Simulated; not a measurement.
# Bands by layer and vacuum level of bilayer CuTe, part 3 of 3

Wanted: the bands by layer, the work function or ionisation potential, and valence spectra of bilayer CuTe.

DFT, PBEsol, plane-wave PAW, default files, scalar-relativistic (the session's first sound run).

So far, work function, upper face (eV): step 3 (relaxation) 4.59; step 4 (layer-resolved bands, DOS and potential) 4.59.

**5. With spin–orbit coupling**

This step: DFT, PBEsol, plane-wave PAW, default files, with spin-orbit coupling.

Spin–orbit coupling splits and shifts levels of heavy atoms, so the bands are solved again with spinors.

input.yaml reads:

```yaml
crystal:
  lattice:
    - [3.155, 0.0, 0.0]
    - [0.0, 4.092, 0.0]
    - [0.0, 0.0, 25.8332744]
  atoms:
    - { symbol: Te, position: [0.5, 0.5, 0.6965598822] }
    - { symbol: Cu, position: [0.5, 0.0, 0.634798747] }
    - { symbol: Cu, position: [0.0, 0.5, 0.6125611431] }
    - { symbol: Te, position: [0.0, 0.0, 0.5511778202] }
    - { symbol: Te, position: [0.5, 0.5, 0.4488221798] }
    - { symbol: Cu, position: [0.5, 0.0, 0.3874388569] }
    - { symbol: Cu, position: [0.0, 0.5, 0.365201253] }
    - { symbol: Te, position: [0.0, 0.0, 0.3034401178] }
kpoints:
  mp_grid: { grid: [8, 6, 1] }
  band_path:
    path:
      - [0.5, 0.0, 0.0]
      - [0.0, 0.0, 0.0]
      - [0.0, 0.5, 0.0]
      - [0.5, 0.5, 0.0]
      - [0.5, 0.0, 0.0]
    npoints: 15
scf:
  occupations: { method: fermi_dirac, width: 0.02 }
  n_extra_bands: 22
hamiltonian:
  xc: pbesol
  pseudopotentials: { kind: paw_fr }
output:
  forces: true
  write_potential: true
  volumetric_format: []
  fatbands: true
magnetization:
  noncollinear: true
  spin_orbit: true
```

Launch:

```sh
$ dft run input.yaml --threads 8 --pin off --max-ram 20480MiB --backend cpu --events-out ev --progress --plain --runs-dir out
```

Numbers of over 12 decimals in the logs are rounded to 6 here.

The program printed:

```text
[...]
non-collinear run that drives no moment, with spin-orbit: no starting moment large enough to seed its density (crystal.atoms[].spin), no starting occupations that ask for one, no magnetisation constraint and no magnetic field, so the semilocal B_xc is pinned to zero
Crystal: 8 atoms, lattice volume = 333.514 Å³
Basis set: ecut = 420 eV, 6561 PW (Γ), exchange–correlation on 48×60×360 points (8 copies of the dense FFT grid, shifted against one another)
Bands: 162, of which v1, the nominal top of the filled ones, is band 140 counted from 1 (139 counted from 0)
Symmetry: 8 space group operations + 8 with time reversal
[...]
k-points: 20 of 48
Projection manifold: j_resolved (fully-relativistic pseudo-atomic orbitals)
[...]
SCF iter   1: F=—  HF=-53977.454228 eV  |F-HF|=—  |Δ(HF+E_count)|=         —  Δρ=1.13e-1  dr2=3.00e1  dr2_m=0.00e0 (ungated)  ethr=3.10e-3  |M|=0.00e0 ∫|m|=0.00e0 μB  |m|>n=0.0e0 m-floor=0.0e0 τ_xc=0.0e0  β_m=1.00  ⟨swp⟩=9.8  Hψ=8846  notcnv=0  defer=124
[...]
spin=Noncollinear: LDOS preconditioning applied to the charge; magnetization (m_x, m_y, m_z) channels mix plain (no charge-response kernel on spin).
SCF iter   2: F=—  HF=-53981.791032 eV  |F-HF|=—  |Δ(HF+E_count)|=    4.34e0  Δρ=9.29e-2  dr2=2.49e1  dr2_m=0.00e0 (ungated)  ethr=3.10e-3  |M|=0.00e0 ∫|m|=0.00e0 μB  |m|>n=0.0e0 m-floor=0.0e0 τ_xc=0.0e0  β_m=0.44  ⟨swp⟩=4.0  Hψ=4054  notcnv=0  defer=282
[...]
SCF iter  10: F=-53973.475867 eV  HF=-53973.475867 eV  |F-HF|=2.92e-7  |Δ(HF+E_count)|=   8.31e-7  Δρ=4.30e-6  dr2=4.34e-8  dr2_m=0.00e0 (ungated)  ethr=7.14e-11  |M|=0.00e0 ∫|m|=0.00e0 μB  |m|>n=0.0e0 m-floor=0.0e0 τ_xc=0.0e0  ⟨swp⟩=19.3  Hψ=13454  notcnv=0
SCF 1 converged in 10 iterations: F = -53973.475867 eV  dr2 = 4.34e-8
[...]
SCF converged after 10 iterations
Magnetization: |M| = 0.0000 μB,  M = (+0.0000, +0.0000, +0.0000) μB
Absolute magnetization: 0.0000 μB (∫|m|)
  site 0: m = (+0.0000, +0.0000, +0.0000) μB, |m| = 0.0000 μB  (R = 1.07 Å)
  site 1: m = (+0.0000, +0.0000, +0.0000) μB, |m| = 0.0000 μB  (R = 1.07 Å)
  site 2: m = (+0.0000, +0.0000, +0.0000) μB, |m| = 0.0000 μB  (R = 1.07 Å)
  site 3: m = (+0.0000, +0.0000, +0.0000) μB, |m| = 0.0000 μB  (R = 1.07 Å)
  site 4: m = (+0.0000, +0.0000, +0.0000) μB, |m| = 0.0000 μB  (R = 1.07 Å)
  site 5: m = (+0.0000, +0.0000, +0.0000) μB, |m| = 0.0000 μB  (R = 1.07 Å)
  site 6: m = (+0.0000, +0.0000, +0.0000) μB, |m| = 0.0000 μB  (R = 1.07 Å)
  site 7: m = (+0.0000, +0.0000, +0.0000) μB, |m| = 0.0000 μB  (R = 1.07 Å)
Free energy (F): -53973.475867 eV
[...]
Internal energy: -53973.473079 eV  (E = F + TS)
E sigma→0 (E₀):  -53973.474473 eV
Entropy (-TS):   -0.002789 eV (-0.349 meV/atom)
Fermi energy:    3.773824 eV
[...]
--- Forces (eV/Å), atoms counted from 1 ---
  atom   1  Te     0.00000000     0.00000000     0.11939316
  atom   2  Cu    -0.00000000    -0.00000000     0.06440851
  atom   3  Cu    -0.00000000     0.00000000     0.04549156
  atom   4  Te     0.00000000     0.00000000     0.05923973
  atom   5  Te    -0.00000000    -0.00000000    -0.05923973
  atom   6  Cu     0.00000000    -0.00000000    -0.04549156
  atom   7  Cu     0.00000000     0.00000000    -0.06440851
  atom   8  Te    -0.00000000    -0.00000000    -0.11939316
  max |Σ_I F_I| component: 4.16e-17 eV/Å
--- Band table (eV; the first three rows and the last of 20) ---
  k-point 0: bands = [... 136 lower, 5.3356, 5.3356, 5.7244, 5.7244, 5.8054, 5.8054, 5.9947, 5.9947, ... 18 higher]
  k-point 1: bands = [... 136 lower, 5.5538, 5.5538, 5.8869, 5.8869, 6.3550, 6.3550, 6.6313, 6.6313, ... 18 higher]
  k-point 2: bands = [... 136 lower, 5.9999, 5.9999, 6.0519, 6.0519, 6.3117, 6.3117, 6.4827, 6.4827, ... 18 higher]
  k-point 19: bands = [... 136 lower, 2.2075, 2.2075, 2.2075, 2.2075, 2.3907, 2.3907, 2.3907, 2.3907, ... 18 higher]
```

The job ended after 8.6 min (8 threads of Arm Neoverse N1, shared host; peak memory 6.8 GiB).

This step gave:

```yaml
free_energy: -53973.4759 eV
energy_at_zero_smearing: -53973.4745 eV
smearing_term_ts: 0.002789 eV
fermi_energy: 3.774 eV
work_function_upper_face: 4.559 eV
work_function_lower_face: 4.559 eV
```

The electronic bands at the labelled points (eV, zero at the Fermi level; # counts the bands kept):

```csv
point,#43,#44,#45,#46,#47,#48,#49,#50
X,-0.70,-0.70,0.41,0.41,0.41,0.41,0.56,0.56
0.47 of the way,-0.78,-0.78,-0.64,-0.64,-0.29,-0.29,0.20,0.20
Γ,0.29,0.29,1.56,1.56,1.95,1.95,2.03,2.03
0.53 of the way,-1.04,-1.04,2.05,2.05,2.27,2.27,2.55,2.55
Y,-1.70,-1.70,2.30,2.30,2.30,2.30,2.76,2.76
0.47 of the way,-1.42,-1.42,-0.62,-0.62,-0.61,-0.61,-0.48,-0.48
S,-1.71,-1.71,-1.57,-1.57,-1.57,-1.57,-1.38,-1.38
0.47 of the way,-1.27,-1.27,-1.00,-1.00,-0.97,-0.97,-0.76,-0.76
X,-0.70,-0.70,0.41,0.41,0.41,0.41,0.56,0.56
```

Side by side:

```
                      quantity  this run  base run  difference
work function, upper face (eV)    4.5592    4.5919     -0.0327
work function, lower face (eV)    4.5592    4.5919     -0.0327
```

One result that differs is the work function, upper face, 4.56 eV against 4.59 eV.

**6. Z+1 stand-in on atom 1**

This step: DFT, PBEsol, plane-wave PAW, default files, scalar-relativistic.

System of this step: Cu16Te15I. The cell holds 32 atoms: 1 I, 15 Te and 16 Cu. Its edges and angles: a = 6.310 Å, b = 8.184 Å, c = 25.833 Å, α = 90.0°, β = 90.0°, γ = 90.0°. It derives from CuTe. Regions: L1, 4 atoms (1 I and 3 Te); L2, 4 atoms (4 Cu); L3, 4 atoms (4 Cu); mid, 8 atoms (8 Te); rest, 12 atoms (8 Cu and 4 Te). Vacuum lies along c.

An atom with a screened core hole acts much like the next element, so total energies with that element on different sites give core-level shifts. The cell is repeated 2×2×1 to part the stand-in from its images.

input.yaml reads:

```yaml
crystal:
  lattice:
    - [6.31, 0.0, 0.0]
    - [0.0, 8.184, 0.0]
    - [0.0, 0.0, 25.8332744]
  atoms:
    - { symbol: I, position: [0.25, 0.25, 0.6965598822] }
    - { symbol: Te, position: [0.25, 0.75, 0.6965598822] }
    - { symbol: Te, position: [0.75, 0.25, 0.6965598822] }
    - { symbol: Te, position: [0.75, 0.75, 0.6965598822] }
    - { symbol: Cu, position: [0.25, 0.0, 0.634798747] }
    - { symbol: Cu, position: [0.25, 0.5, 0.634798747] }
    - { symbol: Cu, position: [0.75, 0.0, 0.634798747] }
    - { symbol: Cu, position: [0.75, 0.5, 0.634798747] }
    - { symbol: Cu, position: [0.0, 0.25, 0.6125611431] }
    - { symbol: Cu, position: [0.0, 0.75, 0.6125611431] }
    - { symbol: Cu, position: [0.5, 0.25, 0.6125611431] }
    - { symbol: Cu, position: [0.5, 0.75, 0.6125611431] }
    - { symbol: Te, position: [0.0, 0.0, 0.5511778202] }
    - { symbol: Te, position: [0.0, 0.5, 0.5511778202] }
    - { symbol: Te, position: [0.5, 0.0, 0.5511778202] }
    - { symbol: Te, position: [0.5, 0.5, 0.5511778202] }
    - { symbol: Te, position: [0.25, 0.25, 0.4488221798] }
    - { symbol: Te, position: [0.25, 0.75, 0.4488221798] }
    - { symbol: Te, position: [0.75, 0.25, 0.4488221798] }
    - { symbol: Te, position: [0.75, 0.75, 0.4488221798] }
    - { symbol: Cu, position: [0.25, 0.0, 0.3874388569] }
    - { symbol: Cu, position: [0.25, 0.5, 0.3874388569] }
    - { symbol: Cu, position: [0.75, 0.0, 0.3874388569] }
    - { symbol: Cu, position: [0.75, 0.5, 0.3874388569] }
    - { symbol: Cu, position: [0.0, 0.25, 0.365201253] }
    - { symbol: Cu, position: [0.0, 0.75, 0.365201253] }
    - { symbol: Cu, position: [0.5, 0.25, 0.365201253] }
    - { symbol: Cu, position: [0.5, 0.75, 0.365201253] }
    - { symbol: Te, position: [0.0, 0.0, 0.3034401178] }
    - { symbol: Te, position: [0.0, 0.5, 0.3034401178] }
    - { symbol: Te, position: [0.5, 0.0, 0.3034401178] }
    - { symbol: Te, position: [0.5, 0.5, 0.3034401178] }
kpoints:
  mp_grid: { grid: [4, 4, 1] }
scf:
  occupations: { method: fermi_dirac, width: 0.02 }
  n_extra_bands: 10
hamiltonian:
  xc: pbesol
  pseudopotentials: { kind: paw }
output:
  forces: true
  write_potential: true
  volumetric_format: []
efield:
  axis: 3
  dipole_correction: true
```

The program printed:

```text
[...]
Crystal: 32 atoms, lattice volume = 1334.057 Å³
Basis set: ecut = 420 eV, 26149 PW (Γ), exchange–correlation on 90×120×360 points (8 copies of the dense FFT grid, shifted against one another)
Bands: 291, of which v1, the nominal top of the filled ones, is band 281 counted from 1 (280 counted from 0)
Symmetry: 4 space group operations
[...]
k-points: 9 of 16
[...]
SCF iter   1: F=—  HF=-216376.065678 eV  |F-HF|=—  |Δ(HF+E_count)|=         —  Δρ=8.63e-3  dr2=8.49e-1  ethr=1.77e-3  p=0.031 e·Å  D=4.27e-3 V/Å  ΔV_dip=-0.11 eV  dr2_dipole=6.81e-2  V_vac-E_F(+/−)=4.32/4.43 eV  ⟨swp⟩=8.4  Hψ=12488  notcnv=0
efield: sawtooth ramp at fractional position 0.9500 (placed from the atoms, in the widest stretch of the axis that holds none; the zero of the levels goes with the place), width 0.1000; the density the first Hamiltonian is built on has a dipole p = 0.031 e·Å; the dipole correction subtracts the counter field D = 4.27e-3 V/Å, which shifts the + side's vacuum level by -0.11 eV against the − side's; the planar-averaged density in the ramp window peaks in size at 1.1e-5 e/Å³
[...]
SCF iter   2: F=—  HF=-216376.387370 eV  |F-HF|=—  |Δ(HF+E_count)|=   3.22e-1  Δρ=1.56e-2  dr2=2.08e0  ethr=1.51e-4  p=0.047 e·Å  D=6.36e-3 V/Å  ΔV_dip=-0.16 eV  dr2_dipole=5.63e-2  V_vac-E_F(+/−)=4.52/4.68 eV  ⟨swp⟩=3.2  Hψ=6497  notcnv=0  defer=27
[...]
SCF iter  10: F=-216375.922018 eV  HF=-216375.922017 eV  |F-HF|=6.35e-7  |Δ(HF+E_count)|=   4.89e-7  Δρ=2.15e-6  dr2=6.83e-8  ethr=1.78e-11  p=0.035 e·Å  D=4.75e-3 V/Å  ΔV_dip=-0.12 eV  dr2_dipole=1.79e-9  V_vac-E_F(+/−)=4.42/4.54 eV  ⟨swp⟩=12.2  Hψ=24360  notcnv=0
SCF 1 converged in 10 iterations: F = -216375.922018 eV  dr2 = 6.83e-8
[...]
SCF converged after 10 iterations
Free energy (F): -216375.922018 eV
[...]
Internal energy: -216375.907683 eV  (E = F + TS)
E sigma→0 (E₀):  -216375.914851 eV
Entropy (-TS):   -0.014335 eV (-0.448 meV/atom)
Fermi energy:    3.834749 eV
Dipole field:    D = 0.004769 V/Å  (p = 0.035159 e·Å, saw-weighted, corrected)
Work function:   Φ+ = 4.4204 eV   Φ− = 4.5436 eV
Levels:          The Fermi level and band energies are counted from a zero that moves with the ramp; work functions are not
[...]
--- Forces (eV/Å), atoms counted from 1 ---
  atom   1  I      0.00000000    -0.00000000     0.64963936
  atom   2  Te     0.00000000    -0.00000000     0.18623891
  atom   3  Te     0.00000000     0.00000000    -0.16487287
  atom   4  Te     0.00000000     0.00000000     0.08597193
  atom   5  Cu     0.00000000    -0.28300277    -0.18501796
  atom   6  Cu    -0.00000000     0.28300277    -0.18501796
  atom   7  Cu    -0.00000000     0.05386705     0.07402299
  atom   8  Cu     0.00000000    -0.05386705     0.07402299
  atom   9  Cu    -0.24226868     0.00000000    -0.16965757
  atom  10  Cu    -0.06502054     0.00000000     0.04727106
  atom  11  Cu     0.24226868    -0.00000000    -0.16965757
  atom  12  Cu     0.06502054    -0.00000000     0.04727106
  atom  13  Te     0.08480333     0.06483477     0.22445255
  atom  14  Te     0.08480333    -0.06483477     0.22445255
  atom  15  Te    -0.08480333     0.06483477     0.22445255
  atom  16  Te    -0.08480333    -0.06483477     0.22445255
  atom  17  Te    -0.00000000    -0.00000000    -0.07478802
  atom  18  Te    -0.00000000    -0.00000000    -0.08891639
  atom  19  Te     0.00000000     0.00000000    -0.10357911
  atom  20  Te     0.00000000    -0.00000000    -0.08948115
  atom  21  Cu     0.00000000    -0.00303829    -0.03931340
  atom  22  Cu    -0.00000000     0.00303829    -0.03931340
  atom  23  Cu     0.00000000     0.00244139    -0.02437084
  atom  24  Cu     0.00000000    -0.00244139    -0.02437084
  atom  25  Cu     0.00349020     0.00000000    -0.03548283
  atom  26  Cu     0.00657267    -0.00000000    -0.04110534
  atom  27  Cu    -0.00349020     0.00000000    -0.03548283
  atom  28  Cu    -0.00657267     0.00000000    -0.04110534
  atom  29  Te     0.03014818    -0.00392007    -0.13768584
  atom  30  Te     0.03014818     0.00392007    -0.13768584
  atom  31  Te    -0.03014818    -0.00392007    -0.13768584
  atom  32  Te    -0.03014818     0.00392007    -0.13768584
  max |Σ_I F_I| component: 2.83e-5 eV/Å
--- Band table (eV; the first three rows and the last of 9) ---
  k-point 0: bands = [... 277 lower, 4.2432, 4.2464, 4.3603, 5.1570, 5.5823, 5.6082, 5.8695, 5.8836, ... 6 higher]
  k-point 1: bands = [... 277 lower, 3.7376, 3.7877, 3.8748, 5.2255, 5.7074, 5.8814, 6.0308, 6.0333, ... 6 higher]
  k-point 2: bands = [... 277 lower, 3.1674, 3.1697, 3.1933, 5.3021, 5.9219, 5.9957, 6.0081, 6.2595, ... 6 higher]
  k-point 8: bands = [... 277 lower, 2.8567, 2.8865, 2.8912, 3.2508, 3.2996, 3.3317, 3.3549, 3.6739, ... 6 higher]
```

Wall time 3.2 min (8 threads); peak memory 12 GiB.

This step gave:

```
free energy             : -216375.9220 eV
energy at zero smearing : -216375.9149 eV
smearing term TS        : 0.01433 eV
Fermi energy            : 3.835 eV
symmetry operations     : 4
```

**7. Z+1 stand-in on atom 13**

System of this step: Cu16Te15I. The cell holds 32 atoms: 15 Te, 16 Cu and 1 I. Cell: a = 6.310 Å, b = 8.184 Å, c = 25.833 Å, α = 90.0°, β = 90.0°, γ = 90.0°. It derives from CuTe. Regions: L1, 4 atoms (4 Te); L2, 4 atoms (4 Cu); L3, 4 atoms (4 Cu); mid, 8 atoms (1 I and 7 Te); rest, 12 atoms (8 Cu and 4 Te). Vacuum lies along c.

The same swap on atom 13.

input.yaml: that of step 6 with these lines changed.

```diff
@@ -6,3 +6,3 @@
   atoms:
-    - { symbol: I, position: [0.25, 0.25, 0.6965598822] }
+    - { symbol: Te, position: [0.25, 0.25, 0.6965598822] }
     - { symbol: Te, position: [0.25, 0.75, 0.6965598822] }
@@ -18,3 +18,3 @@
     - { symbol: Cu, position: [0.5, 0.75, 0.6125611431] }
-    - { symbol: Te, position: [0.0, 0.0, 0.5511778202] }
+    - { symbol: I, position: [0.0, 0.0, 0.5511778202] }
     - { symbol: Te, position: [0.0, 0.5, 0.5511778202] }
```

The program printed:

```text
[...]
Crystal: 32 atoms, lattice volume = 1334.057 Å³
Basis set: ecut = 420 eV, 26149 PW (Γ), exchange–correlation on 90×120×360 points (8 copies of the dense FFT grid, shifted against one another)
Bands: 291, of which v1, the nominal top of the filled ones, is band 281 counted from 1 (280 counted from 0)
Symmetry: 4 space group operations
[...]
k-point 0: bands = [... 277 lower, 4.2241, 4.3380, 4.3464, 5.0536, 5.5427, 5.7141, 5.8466, 5.8805, ... 6 higher]
  k-point 1: bands = [... 277 lower, 3.7198, 3.8457, 3.8471, 5.1259, 5.7797, 5.8097, 6.0392, 6.0493, ... 6 higher]
  k-point 2: bands = [... 277 lower, 3.1062, 3.1619, 3.1732, 5.2104, 5.9114, 6.0012, 6.1227, 6.1439, ... 6 higher]
  k-point 8: bands = [... 277 lower, 2.8454, 2.8474, 2.8527, 3.2393, 3.2547, 3.2710, 3.3300, 3.5990, ... 6 higher]
[key lines of the parts left out:]
SCF converged after 13 iterations
Free energy (F): -216375.917867 eV
Fermi energy:    3.827370 eV
Dipole field:    D = 0.002090 V/Å  (p = 0.015410 e·Å, saw-weighted, corrected)
Work function:   Φ+ = 4.4827 eV   Φ− = 4.5367 eV
```

Elapsed: 3.5 min, on 8 threads; peak memory 12 GiB; 25 min of CPU time.

This step gave:

```yaml
free_energy: -216375.9179 eV
energy_at_zero_smearing: -216375.9076 eV
smearing_term_ts: 0.02058 eV
fermi_energy: 3.827 eV
```

**8. Z+1 stand-in on atom 29**

System of this step: Cu16Te15I. The cell holds 32 atoms: 15 Te, 16 Cu and 1 I. Its edges and angles: a = 6.310 Å, b = 8.184 Å, c = 25.833 Å, α = 90.0°, β = 90.0°, γ = 90.0°. It derives from CuTe. Regions: L1, 4 atoms (4 Te); L2, 4 atoms (4 Cu); L3, 4 atoms (4 Cu); mid, 8 atoms (8 Te); rest, 12 atoms (8 Cu, 1 I and 3 Te). Vacuum lies along c.

The same swap on atom 29.

input.yaml: that of step 7 with these lines changed.

```diff
@@ -18,3 +18,3 @@
     - { symbol: Cu, position: [0.5, 0.75, 0.6125611431] }
-    - { symbol: I, position: [0.0, 0.0, 0.5511778202] }
+    - { symbol: Te, position: [0.0, 0.0, 0.5511778202] }
     - { symbol: Te, position: [0.0, 0.5, 0.5511778202] }
@@ -34,3 +34,3 @@
     - { symbol: Cu, position: [0.5, 0.75, 0.365201253] }
-    - { symbol: Te, position: [0.0, 0.0, 0.3034401178] }
+    - { symbol: I, position: [0.0, 0.0, 0.3034401178] }
     - { symbol: Te, position: [0.0, 0.5, 0.3034401178] }
```

The program printed:

```text
[...]
Crystal: 32 atoms, lattice volume = 1334.057 Å³
Basis set: ecut = 420 eV, 26149 PW (Γ), exchange–correlation on 90×120×360 points (8 copies of the dense FFT grid, shifted against one another)
Bands: 291, of which v1, the nominal top of the filled ones, is band 281 counted from 1 (280 counted from 0)
Symmetry: 4 space group operations
[...]
k-point 0: bands = [... 277 lower, 4.2432, 4.2464, 4.3603, 5.1570, 5.5823, 5.6082, 5.8695, 5.8836, ... 6 higher]
  k-point 1: bands = [... 277 lower, 3.7376, 3.7877, 3.8748, 5.2255, 5.7074, 5.8814, 6.0308, 6.0333, ... 6 higher]
  k-point 2: bands = [... 277 lower, 3.1674, 3.1697, 3.1933, 5.3021, 5.9219, 5.9957, 6.0081, 6.2595, ... 6 higher]
  k-point 8: bands = [... 277 lower, 2.8567, 2.8865, 2.8912, 3.2508, 3.2996, 3.3317, 3.3549, 3.6739, ... 6 higher]
[key lines of the parts left out:]
SCF converged after 10 iterations
Free energy (F): -216375.922018 eV
Fermi energy:    3.834751 eV
Dipole field:    D = -0.004777 V/Å  (p = -0.035218 e·Å, saw-weighted, corrected)
Work function:   Φ+ = 4.5437 eV   Φ− = 4.4203 eV
```

It took 3.2 min on 8 threads; peak memory 12 GiB; 24 min of CPU time.

This step gave:

| Item | Value |
| --- | --- |
| free energy | -216375.9220 eV |
| energy at zero smearing | -216375.9149 eV |
| smearing term TS | 0.01434 eV |
| Fermi energy | 3.835 eV |

**9. Shifts from the Z+1 runs**

An atom with a screened core hole acts like the next element, so the difference of two such total energies is the shift between the two sites; positive is more bound. Shifts count from the last listed atom of each element.

```csv
atom,region,replaced by,shell meant,free energy (eV),shift (eV)
Te1,layer 1,I,3d,-216375.922,-0.00
Te13,middle,I,3d,-216375.918,+0.00
Te29,other layers,I,3d,-216375.922,+0.00
```

The stand-in's nearest image is 6.3 Å away. The method gives no absolute levels and the same shift for every shell of an atom. Sites with equal energies can be equivalent by symmetry.

**10. Results**

| Item | Value |
| --- | --- |
| work function | 4.59 eV |
| Cu 3d centre of the filled part above −10 eV, from the plotted curve, layer 3 | -2.84 eV |

The Fermi level of bilayer CuTe lies 4.59 eV below the vacuum. At 21.2 eV the valence spectrum has its highest listed peaks within 10.8 eV at 1.1 eV (Te 5p), 3.1 eV (Te 5p) and 5.3 eV (Te 5p). At 1486.7 eV the valence spectrum has its highest listed peak within 13 eV at 3.1 eV (Cu 3d). The shell named is the one with most of the intensity, cross sections included, not always the one with most states there. In the main run, from 1486.7 eV towards hard X-rays the Te 5s share grows by 28 points, as its cross section falls more slowly with photon energy than those of the shells it gains on. With spin-orbit coupling on, the work function moves from 4.59 to 4.56 eV. The in-plane lattice is the parent's, not this functional's own. Small or evenly spaced maxima in the DOS and spectra can be ripples of the k-mesh.

[Logs are printed without paths, hosts, clocks, repeated set-up lines and the standing remarks that a program may print on its own settings, such as how far it seeks lower states.]

[Hosts, paths, dates, database ids (printed as entryN), source tags and the programs' standing remarks are cut or masked in the printed files.]

[Maps of the electrostatic potential energy from the program leave out the sawtooth potential of an applied field or a dipole correction, so their vacuum need not be flat; work functions include it.]
